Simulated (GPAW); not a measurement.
# Cost against accuracy in the optics of AgI (Iodargyrite)

Aim: to see which settings the spectrum of AgI (Iodargyrite) depends on, and what each costs. The cell comes from an older database entry, whose edges can differ from later determinations, mostly by under a per cent.

Program: GPAW 26.7.0. Level of theory: DFT, PBE, plane-wave PAW (GPAW data sets), scalar-relativistic, RPA, optical limit. Results are calculated unless marked as measured.

The database entry behind the starting cell is an old determination (1935), so it need not match the best structure at ambient conditions.

## (1) Set-up

It takes space group P6_3mc (No. 186, hexagonal). Conventional cell: a = 4.590 Å, b = 4.590 Å, c = 7.520 Å, α = 90.00°, β = 90.00°, γ = 120.00°. Nearest to I lie 4 Ag at 2.78 to 2.82 Å. Nearest to Ag lie 4 I at 2.78 to 2.82 Å. Farther neighbours and most contacts between anions are not listed.

## (2) Ground state

First the ground state: is it a metal or has it a gap?

This step: DFT, PBE, plane-wave PAW (GPAW data sets), scalar-relativistic, ground state (GPAW 26.7.0).

gs.py reads:

```python
from ase import Atoms
from ase.dft.bandgap import bandgap
from gpaw import GPAW, PW, FermiDirac

atoms = Atoms(['I', 'I', 'Ag', 'Ag'],
              cell=[[4.590000000000, 0.000000000000, 0.000000000000],
                    [-2.295000000000, 3.975056603400, 0.000000000000],
                    [0.000000000000, 0.000000000000, 7.520000000000]],
              scaled_positions=[[0.333333333300, 0.666666666700, 0.500000000000],
                                [0.666666666700, 0.333333333300, 0.000000000000],
                                [0.333333333300, 0.666666666700, 0.130000000000],
                                [0.666666666700, 0.333333333300, 0.630000000000]],
              pbc=[True, True, True])
atoms.calc = GPAW(mode=PW(500), xc='PBE', kpts={'size': (6, 6, 3), 'gamma': True},
                  occupations=FermiDirac(0.05), maxiter=150, txt='gs.txt')
print('energy (eV)', atoms.get_potential_energy())
print('Fermi level (eV)', atoms.calc.get_fermi_level())
print('valence electrons', atoms.calc.get_number_of_electrons())
print('gap (eV)', bandgap(atoms.calc, output=None)[0])
print('direct gap (eV)', bandgap(atoms.calc, direct=True, output=None)[0])
atoms.calc.write('gs.gpw')
```

Started as:

```bash
OMP_NUM_THREADS=1 python gs.py
```

Numbers of over 12 decimals in the logs are rounded to 6 here.

What it wrote:

```text
__  _  _
 | _ |_)|_||  |
 |__||  | ||/\| - 26.7.0

Versions:
  Python: 3.12.14
  ASE:    3.29.0
  Numpy:  2.5.5
  Scipy:  1.18.1
  Libxc:  7.0.0

Input parameters:
  mode=PW(ecut=500.0),
  kpts=MonkhorstPack(size=(6, 6, 3), gamma=True),
  maxiter=150,
  occupations=Occupations(name='fermi-dirac', width=0.05, fixmagmom=False),
  xc=XC(name='PBE')

Diagonalizing LCAO Hamiltonian
Converting LCAO to pw mode

            Ag
[...]
|         16 |         0.022 |     2.000 |
|         17 |         0.022 |     2.000 |
[...]
|         30 |         9.726 |     0.000 |
|         31 |        10.374 |     0.000 |

Gap: 1.374 eV
Transition (v -> c):
  (s=0, k=0, n=23, [0.00, 0.00, 0.00]) -> (s=0, k=0, n=24, [0.00, 0.00, 0.00])
No difference between direct/indirect transitions

--- standard output ---
energy (eV) -9.712123
Fermi level (eV) 3.729205
valence electrons 48.0
gap (eV) 1.373721
direct gap (eV) 1.373721
[key lines of the parts left out:]
Converged in 8 steps
Free energy:      -9.712123
dipole moment: (0.000021, 0.000036, -39.886047)  # |e|*Ang
```

The job ended after 30 s (1 thread of Arm Neoverse V1, shared host; peak memory 0.2 GiB).

Numbers from this step:

```
energy                 : -9.712 eV
Fermi energy           : 3.729 eV
gap on the k-mesh      : 1.374 eV
direct gap on the mesh : 1.374 eV
electrons              : 48
```

There is a gap, 1.37 eV on this mesh (points off the mesh can give less), so no carriers' term is needed.

## (3) Bands for the response

The response needs many more empty bands than the density does.

This step: DFT, PBE, plane-wave PAW (GPAW data sets), scalar-relativistic, bands at fixed density (GPAW 26.7.0).

nscf.py reads:

```python
from ase.dft.bandgap import bandgap
from gpaw import GPAW, FermiDirac

calc = GPAW('gs.gpw').fixed_density(kpts={'size': (9, 9, 4), 'gamma': True}, nbands=126, convergence={'bands': 120},
                                    occupations=FermiDirac(0.001), txt='nscf.txt')
print('gap (eV)', bandgap(calc, output=None)[0])
print('direct gap (eV)', bandgap(calc, direct=True, output=None)[0])
print('top band over the Fermi level (eV)', min(calc.get_eigenvalues(kpt=k)[119] for k in range(len(calc.get_ibz_k_points()))) - calc.get_fermi_level())
calc.write('full.gpw', mode='all')
```

Started as:

```bash
OMP_NUM_THREADS=1 python nscf.py
```

What it wrote:

```text
Diagonalizing LCAO Hamiltonian
Converting LCAO to pw mode
convergence criteria:
- Maximum integral of absolute [eigenst]ate change: 4e-08 eV^2 / valence electron
maximum number of iterations: 150

SCF iterations
|iter     |      energy | eigst |  dens |
|iter:   1||             | +3.83 |       |
|iter:   2||             | +2.63 |       |
|iter:   3||             | +1.68 |       |
[...]
|iter:  21||             | -7.10 |       |
|iter:  22||             | -7.30 |       |
|iter:  23||             | -7.45c|       |
SCF steps: 23
  __  _  _
 | _ |_)|_||  |
 |__||  | ||/\| - 26.7.0

Versions:
  Python: 3.12.14
  ASE:    3.29.0
  Numpy:  2.5.5
  Scipy:  1.18.1
  Libxc:  7.0.0

Input parameters:
  mode=PW(ecut=500.0),
  convergence={'bands': 120},
  gpts=array([24, 24, 40]),
  kpts=MonkhorstPack(size=(9, 9, 4), gamma=True),
  maxiter=150,
  nbands=126,
  occupations=Occupations(name='fermi-dirac', width=0.001, fixmagmom=False),
  parallel={},
  xc=XC(name='PBE')

--- standard output ---
gap (eV) 1.373721
direct gap (eV) 1.373721
top band over the Fermi level (eV) 38.904731
```

Run time: 13 min. Hardware: 1 thread; peak memory 0.52 GiB.

## (4) Dielectric function, RPA

Local fields let the induced charge screen the field inside the cell, which as a rule lowers ε, most along directions where the density is uneven.

This step: DFT, PBE, plane-wave PAW (GPAW data sets), scalar-relativistic, RPA, optical limit (GPAW 26.7.0).

df.py reads:

```python
from gpaw.response.df import DielectricFunction

df = DielectricFunction('full.gpw', frequencies={'type': 'nonlinear', 'domega0': 0.03, 'omega2': 8},
                        ecut=50,
                        eta=0.15,
                        nbands=120,
                        txt='df.txt')
for direction in ['x', 'z']:
    df.get_dielectric_function(xc='RPA', direction=direction, filename=f'df_{direction}.csv')
```

Started as:

```bash
OMP_NUM_THREADS=1 python df.py
```

What it wrote:

```text
Using integrator: PointIntegrator
NonLinearFrequencyDescriptor(from 0.000 to 98.221 eV, 539 points)
Nonperiodic BCs:  [False False False]
Using integrator: PointIntegrator
NonLinearFrequencyDescriptor(from 0.000 to 98.221 eV, 539 points)
Nonperiodic BCs:  [False False False]

Calculating chi0 body with:
    Ground state adapter containing:
    Number of spins: 1
    Number of kpoints: 324
    Number of irreducible kpoints: 43
    Number of completely occupied states: 24
    Number of partially occupied states: 24

    Linear response parametrization:
    q_c: [0.0, 0.0, 0.0]
[...]
Calculating chi0 optical extensions with:
    Ground state adapter containing:
    Number of spins: 1
    Number of kpoints: 324
    Number of irreducible kpoints: 43
    Number of completely occupied states: 24
    Number of partially occupied states: 24

    Linear response parametrization:
    Number of frequency points: 539
    Planewave cutoff: 50.0
    Number of bands: 120
    Number of planewaves: 111
    Broadening (eta): 0.15
Integrating chi0 head and wings.

Symmetries of q_c:
    Direct symmetries (Uq -> q): 6
    Indirect symmetries (TUq -> q): 6
In total 12 allowed symmetries.

43 groups of equivalent kpoints. 86.728395% reduction.

Integral kind: spectral function wings
```

The job ended after 1.8 min (1 thread; peak memory 0.57 GiB).

This step gave:

- electronic dielectric constant ε∞, mean over x, y and z (by symmetry where fewer were run): 4.935
- main peak of Im epsilon, first axis: 6.094 eV

The Im ε has structure finer than the step of the table below, so its rows give means over 0.5 eV, whole bins alone (the curve runs from 0 to 14.0 eV). Peaks (eV: height): E ∥ x 4.70: 4.28, 6.07: 5.43; E ∥ z 1.99: 2.08, 3.85: 4.60, 4.93: 6.24, 6.23: 6.16, 7.21: 4.89.

Values under the direct gap are tails of Lorentzian lines. Table of Im ε by photon energy; means over each step:

| photon energy (eV) | E ∥ x | E ∥ z |
| --- | --- | --- |
| 0.5 | 0.0467 | 0.0511 |
| 1.0 | 0.201 | 0.203 |
| 1.5 | 0.596 | 0.723 |
| 2.0 | 1.02 | 1.41 |
| 2.5 | 1.42 | 1.18 |
| 3.0 | 1.64 | 1.72 |
| 3.5 | 2.70 | 2.64 |
| 4.0 | 3.71 | 4.10 |
| 4.5 | 4.01 | 4.70 |
| 5.0 | 3.73 | 4.92 |
| 5.5 | 3.89 | 3.28 |
| 6.0 | 4.99 | 5.06 |
| 6.5 | 4.52 | 4.59 |
| 7.0 | 4.50 | 4.55 |
| 7.5 | 4.27 | 4.37 |
| 8.0 | 3.93 | 3.98 |
| 8.5 | 2.91 | 2.87 |
| 9.0 | 2.64 | 2.77 |
| 9.5 | 2.11 | 2.35 |
| 10.0 | 1.78 | 1.72 |
| 10.5 | 1.63 | 1.68 |
| 11.0 | 1.35 | 1.19 |
| 11.5 | 1.24 | 1.09 |
| 12.0 | 0.991 | 0.955 |
| 12.5 | 0.886 | 0.901 |
| 13.0 | 0.839 | 0.875 |
| 13.5 | 0.762 | 0.737 |

## (5) Scissors of 0.4 eV

The gap is opened by hand; the transitions move up and the static response falls.

df.py, as its differences from that of step 4:

```diff
@@ -6,2 +6,3 @@
                         nbands=120,
+                        eshift=0.4,
                         txt='df.txt')
```

Started as:

```bash
OMP_NUM_THREADS=1 python df.py
```

What it wrote:

```text
Using integrator: PointIntegrator
NonLinearFrequencyDescriptor(from 0.000 to 98.221 eV, 539 points)
Nonperiodic BCs:  [False False False]
Using integrator: PointIntegrator
NonLinearFrequencyDescriptor(from 0.000 to 98.221 eV, 539 points)
Nonperiodic BCs:  [False False False]

Calculating chi0 body with:
    Ground state adapter containing:
    Number of spins: 1
    Number of kpoints: 324
    Number of irreducible kpoints: 43
    Number of completely occupied states: 24
    Number of partially occupied states: 24

    Linear response parametrization:
    q_c: [0.0, 0.0, 0.0]
[...]
Calculating chi0 optical extensions with:
    Ground state adapter containing:
    Number of spins: 1
    Number of kpoints: 324
    Number of irreducible kpoints: 43
    Number of completely occupied states: 24
    Number of partially occupied states: 24

    Linear response parametrization:
    Number of frequency points: 539
    Planewave cutoff: 50.0
    Number of bands: 120
    Number of planewaves: 111
    Broadening (eta): 0.15
Integrating chi0 head and wings.

Symmetries of q_c:
    Direct symmetries (Uq -> q): 6
    Indirect symmetries (TUq -> q): 6
In total 12 allowed symmetries.

43 groups of equivalent kpoints. 86.728395% reduction.

Integral kind: spectral function wings
```

Run time: 1.9 min. Hardware: 1 thread; peak memory 0.57 GiB.

Read-outs, printed or worked out from the files:

| Item | Value |
| --- | --- |
| electronic dielectric constant ε∞, mean over x, y and z (by symmetry where fewer were run) | 4.634 |
| main peak of Im epsilon, first axis | 6.495 eV |

The runs together, line E ∥ x. Table of Im ε, E ∥ x by photon energy; read off at these points:

| photon energy (eV) | base run | scissors of 0.4 eV |
| --- | --- | --- |
| 0.000 | 0 | 0 |
| 0.250 | 0.0204 | 0.0129 |
| 0.500 | 0.0447 | 0.0272 |
| 0.750 | 0.0815 | 0.0447 |
| 1.000 | 0.162 | 0.0698 |
| 1.250 | 0.497 | 0.115 |
| 1.500 | 0.583 | 0.245 |
| 1.750 | 0.609 | 0.755 |
| 2.000 | 1.14 | 0.482 |
| 2.250 | 1.01 | 0.922 |
| 2.500 | 1.45 | 1.11 |
| 2.624 | 1.87 | 1.05 |
| 2.750 | 1.66 | 0.995 |
| 3.000 | 1.45 | 1.84 |
| 3.250 | 2.17 | 1.47 |
| 3.500 | 2.66 | 1.71 |
| 3.750 | 3.39 | 2.35 |
| 4.000 | 3.66 | 2.93 |
| 4.250 | 3.79 | 3.86 |
| 4.500 | 4.06 | 3.58 |
| 4.700 | 4.28 | 3.73 |
| 4.750 | 4.18 | 3.73 |
| 5.000 | 3.65 | 4.18 |
| 5.250 | 3.60 | 3.91 |
| 5.500 | 3.84 | 3.54 |
| 5.750 | 4.33 | 3.68 |
| 6.000 | 5.21 | 4.05 |
| 6.073 | 5.43 | 4.17 |
| 6.250 | 4.91 | 4.58 |
| 6.500 | 4.61 | 5.44 |
| 6.750 | 4.36 | 4.54 |
| 7.000 | 4.58 | 4.46 |
| 7.250 | 4.42 | 4.39 |
| 7.500 | 4.23 | 4.64 |
| 7.750 | 4.25 | 4.26 |
| 8.000 | 3.98 | 4.31 |
| 8.250 | 3.43 | 4.26 |
| 8.500 | 2.82 | 3.74 |
| 8.750 | 2.56 | 3.28 |
| 9.000 | 2.74 | 2.66 |
| 9.250 | 2.51 | 2.59 |
| 9.500 | 2.10 | 2.73 |
| 9.750 | 1.78 | 2.40 |
| 10.000 | 1.78 | 1.90 |
| 10.250 | 1.75 | 1.78 |
| 10.500 | 1.66 | 1.80 |
| 10.750 | 1.46 | 1.72 |
| 11.000 | 1.33 | 1.59 |
| 11.250 | 1.31 | 1.38 |
| 11.500 | 1.27 | 1.35 |
| 11.750 | 1.10 | 1.30 |
| 12.000 | 0.974 | 1.22 |
| 12.250 | 0.939 | 1.04 |
| 12.500 | 0.874 | 0.963 |
| 12.750 | 0.857 | 0.925 |
| 13.000 | 0.830 | 0.863 |
| 13.250 | 0.826 | 0.846 |
| 13.500 | 0.768 | 0.848 |
| 13.750 | 0.702 | 0.807 |

ε∞ goes from 4.93 to 4.63 and the main peak goes from 6.09 to 6.49 eV, at about the same cost with the bands' step included (this step alone took 1.9 min, against 1.8 min).

## (6) Scissors of 0.8 eV

A scissors shift moves all empty bands up rigidly, as a cheap stand-in for the quasiparticle correction.

df.py, as its differences from that of step 5:

```diff
@@ -6,3 +6,3 @@
                         nbands=120,
-                        eshift=0.4,
+                        eshift=0.8,
                         txt='df.txt')
```

Started as:

```bash
OMP_NUM_THREADS=1 python df.py
```

What it wrote:

```text
Using integrator: PointIntegrator
NonLinearFrequencyDescriptor(from 0.000 to 98.221 eV, 539 points)
Nonperiodic BCs:  [False False False]
Using integrator: PointIntegrator
NonLinearFrequencyDescriptor(from 0.000 to 98.221 eV, 539 points)
Nonperiodic BCs:  [False False False]

Calculating chi0 body with:
    Ground state adapter containing:
    Number of spins: 1
    Number of kpoints: 324
    Number of irreducible kpoints: 43
    Number of completely occupied states: 24
    Number of partially occupied states: 24

    Linear response parametrization:
    q_c: [0.0, 0.0, 0.0]
[...]
Calculating chi0 optical extensions with:
    Ground state adapter containing:
    Number of spins: 1
    Number of kpoints: 324
    Number of irreducible kpoints: 43
    Number of completely occupied states: 24
    Number of partially occupied states: 24

    Linear response parametrization:
    Number of frequency points: 539
    Planewave cutoff: 50.0
    Number of bands: 120
    Number of planewaves: 111
    Broadening (eta): 0.15
Integrating chi0 head and wings.

Symmetries of q_c:
    Direct symmetries (Uq -> q): 6
    Indirect symmetries (TUq -> q): 6
In total 12 allowed symmetries.

43 groups of equivalent kpoints. 86.728395% reduction.

Integral kind: spectral function wings
```

It took 1.9 min on 1 thread; peak memory 0.57 GiB.

This step gave:

* electronic dielectric constant ε∞, mean over x, y and z (by symmetry where fewer were run): 4.389
* main peak of Im epsilon, first axis: 6.895 eV

The runs together, line E ∥ x. Table of Im ε, E ∥ x by photon energy; read off at these points:

| photon energy (eV) | base run | scissors of 0.8 eV |
| --- | --- | --- |
| 0.000 | 0 | 0 |
| 0.250 | 0.0204 | 0.00910 |
| 0.500 | 0.0447 | 0.0188 |
| 0.750 | 0.0815 | 0.0298 |
| 1.000 | 0.162 | 0.0433 |
| 1.250 | 0.497 | 0.0618 |
| 1.500 | 0.583 | 0.0914 |
| 1.750 | 0.609 | 0.155 |
| 2.000 | 1.14 | 0.395 |
| 2.250 | 1.01 | 0.696 |
| 2.500 | 1.45 | 0.534 |
| 2.624 | 1.87 | 0.832 |
| 2.750 | 1.66 | 1.17 |
| 3.000 | 1.45 | 1.07 |
| 3.250 | 2.17 | 1.23 |
| 3.500 | 2.66 | 1.80 |
| 3.750 | 3.39 | 1.42 |
| 4.000 | 3.66 | 2.04 |
| 4.250 | 3.79 | 2.54 |
| 4.500 | 4.06 | 3.22 |
| 4.700 | 4.28 | 3.96 |
| 4.750 | 4.18 | 3.86 |
| 5.000 | 3.65 | 3.80 |
| 5.250 | 3.60 | 3.99 |
| 5.500 | 3.84 | 4.27 |
| 5.750 | 4.33 | 3.78 |
| 6.000 | 5.21 | 3.60 |
| 6.073 | 5.43 | 3.62 |
| 6.250 | 4.91 | 3.78 |
| 6.500 | 4.61 | 4.23 |
| 6.750 | 4.36 | 5.00 |
| 6.875 | 4.39 | 5.44 |
| 7.000 | 4.58 | 5.17 |
| 7.250 | 4.42 | 4.59 |
| 7.500 | 4.23 | 4.36 |
| 7.750 | 4.25 | 4.52 |
| 8.000 | 3.98 | 4.54 |
| 8.250 | 3.43 | 4.23 |
| 8.500 | 2.82 | 4.29 |
| 8.750 | 2.56 | 4.14 |
| 9.000 | 2.74 | 3.54 |
| 9.250 | 2.51 | 3.01 |
| 9.500 | 2.10 | 2.61 |
| 9.750 | 1.78 | 2.72 |
| 10.000 | 1.78 | 2.61 |
| 10.250 | 1.75 | 2.24 |
| 10.500 | 1.66 | 1.82 |
| 10.750 | 1.46 | 1.80 |
| 11.000 | 1.33 | 1.78 |
| 11.250 | 1.31 | 1.70 |
| 11.500 | 1.27 | 1.52 |
| 11.750 | 1.10 | 1.34 |
| 12.000 | 0.974 | 1.34 |
| 12.250 | 0.939 | 1.30 |
| 12.500 | 0.874 | 1.14 |
| 12.750 | 0.857 | 1.00 |
| 13.000 | 0.830 | 0.956 |
| 13.250 | 0.826 | 0.899 |
| 13.500 | 0.768 | 0.870 |
| 13.750 | 0.702 | 0.840 |

ε∞ goes from 4.93 to 4.39 and the main peak goes from 6.09 to 6.89 eV, at about the same cost with the bands' step included (this step alone took 1.9 min, against 1.8 min).

## (7) Scissors of 1.2 eV

df.py, as its differences from that of step 6:

```diff
@@ -6,3 +6,3 @@
                         nbands=120,
-                        eshift=0.8,
+                        eshift=1.2,
                         txt='df.txt')
```

Started as:

```bash
OMP_NUM_THREADS=1 python df.py
```

What it wrote:

```text
Using integrator: PointIntegrator
NonLinearFrequencyDescriptor(from 0.000 to 98.221 eV, 539 points)
Nonperiodic BCs:  [False False False]
Using integrator: PointIntegrator
NonLinearFrequencyDescriptor(from 0.000 to 98.221 eV, 539 points)
Nonperiodic BCs:  [False False False]

Calculating chi0 body with:
    Ground state adapter containing:
    Number of spins: 1
    Number of kpoints: 324
    Number of irreducible kpoints: 43
    Number of completely occupied states: 24
    Number of partially occupied states: 24

    Linear response parametrization:
    q_c: [0.0, 0.0, 0.0]
[...]
Calculating chi0 optical extensions with:
    Ground state adapter containing:
    Number of spins: 1
    Number of kpoints: 324
    Number of irreducible kpoints: 43
    Number of completely occupied states: 24
    Number of partially occupied states: 24

    Linear response parametrization:
    Number of frequency points: 539
    Planewave cutoff: 50.0
    Number of bands: 120
    Number of planewaves: 111
    Broadening (eta): 0.15
Integrating chi0 head and wings.

Symmetries of q_c:
    Direct symmetries (Uq -> q): 6
    Indirect symmetries (TUq -> q): 6
In total 12 allowed symmetries.

43 groups of equivalent kpoints. 86.728395% reduction.

Integral kind: spectral function wings
```

It took 1.9 min on 1 thread; peak memory 0.57 GiB.

Read-outs, printed or worked out from the files:

- electronic dielectric constant ε∞, mean over x, y and z (by symmetry where fewer were run): 4.183
- main peak of Im epsilon, first axis: 7.293 eV

The runs together, line E ∥ x. The Im ε, E ∥ x by photon energy; read off at these points:

| photon energy (eV) | base run | scissors of 1.2 eV |
| --- | --- | --- |
| 0.000 | 0 | 0 |
| 0.250 | 0.0204 | 0.00681 |
| 0.500 | 0.0447 | 0.0139 |
| 0.750 | 0.0815 | 0.0217 |
| 1.000 | 0.162 | 0.0306 |
| 1.250 | 0.497 | 0.0415 |
| 1.500 | 0.583 | 0.0558 |
| 1.750 | 0.609 | 0.0770 |
| 2.000 | 1.14 | 0.115 |
| 2.250 | 1.01 | 0.214 |
| 2.500 | 1.45 | 0.654 |
| 2.624 | 1.87 | 0.752 |
| 2.750 | 1.66 | 0.525 |
| 3.000 | 1.45 | 0.757 |
| 3.250 | 2.17 | 1.12 |
| 3.500 | 2.66 | 0.991 |
| 3.750 | 3.39 | 1.69 |
| 4.000 | 3.66 | 1.56 |
| 4.250 | 3.79 | 1.57 |
| 4.500 | 4.06 | 2.28 |
| 4.700 | 4.28 | 2.67 |
| 4.750 | 4.18 | 2.80 |
| 5.000 | 3.65 | 3.65 |
| 5.250 | 3.60 | 3.56 |
| 5.500 | 3.84 | 3.76 |
| 5.750 | 4.33 | 4.12 |
| 6.000 | 5.21 | 4.04 |
| 6.073 | 5.43 | 3.89 |
| 6.250 | 4.91 | 3.58 |
| 6.500 | 4.61 | 3.64 |
| 6.750 | 4.36 | 3.96 |
| 7.000 | 4.58 | 4.47 |
| 7.250 | 4.42 | 5.39 |
| 7.500 | 4.23 | 4.69 |
| 7.750 | 4.25 | 4.57 |
| 8.000 | 3.98 | 4.39 |
| 8.250 | 3.43 | 4.64 |
| 8.500 | 2.82 | 4.36 |
| 8.750 | 2.56 | 4.32 |
| 9.000 | 2.74 | 4.29 |
| 9.250 | 2.51 | 3.89 |
| 9.500 | 2.10 | 3.40 |
| 9.750 | 1.78 | 2.74 |
| 10.000 | 1.78 | 2.60 |
| 10.250 | 1.75 | 2.79 |
| 10.500 | 1.66 | 2.49 |
| 10.750 | 1.46 | 2.02 |
| 11.000 | 1.33 | 1.80 |
| 11.250 | 1.31 | 1.81 |
| 11.500 | 1.27 | 1.75 |
| 11.750 | 1.10 | 1.65 |
| 12.000 | 0.974 | 1.44 |
| 12.250 | 0.939 | 1.36 |
| 12.500 | 0.874 | 1.32 |
| 12.750 | 0.857 | 1.27 |
| 13.000 | 0.830 | 1.08 |
| 13.250 | 0.826 | 0.979 |
| 13.500 | 0.768 | 0.945 |
| 13.750 | 0.702 | 0.879 |

ε∞ goes from 4.93 to 4.18 and the main peak goes from 6.09 to 7.29 eV, at about the same cost with the bands' step included (this step alone took 1.9 min, against 1.8 min).

(Part 1 of 2 ends here.)

[Machine, clock and banner lines and Python warnings are left out of the logs.]

[Logs are printed without paths, hosts, clocks, repeated set-up lines and the standing remarks that a program may print on its own settings, such as how far it seeks lower states.]

[Hosts, paths, dates, database ids (printed as entryN), source tags and the programs' standing remarks are cut or masked in the printed files.]
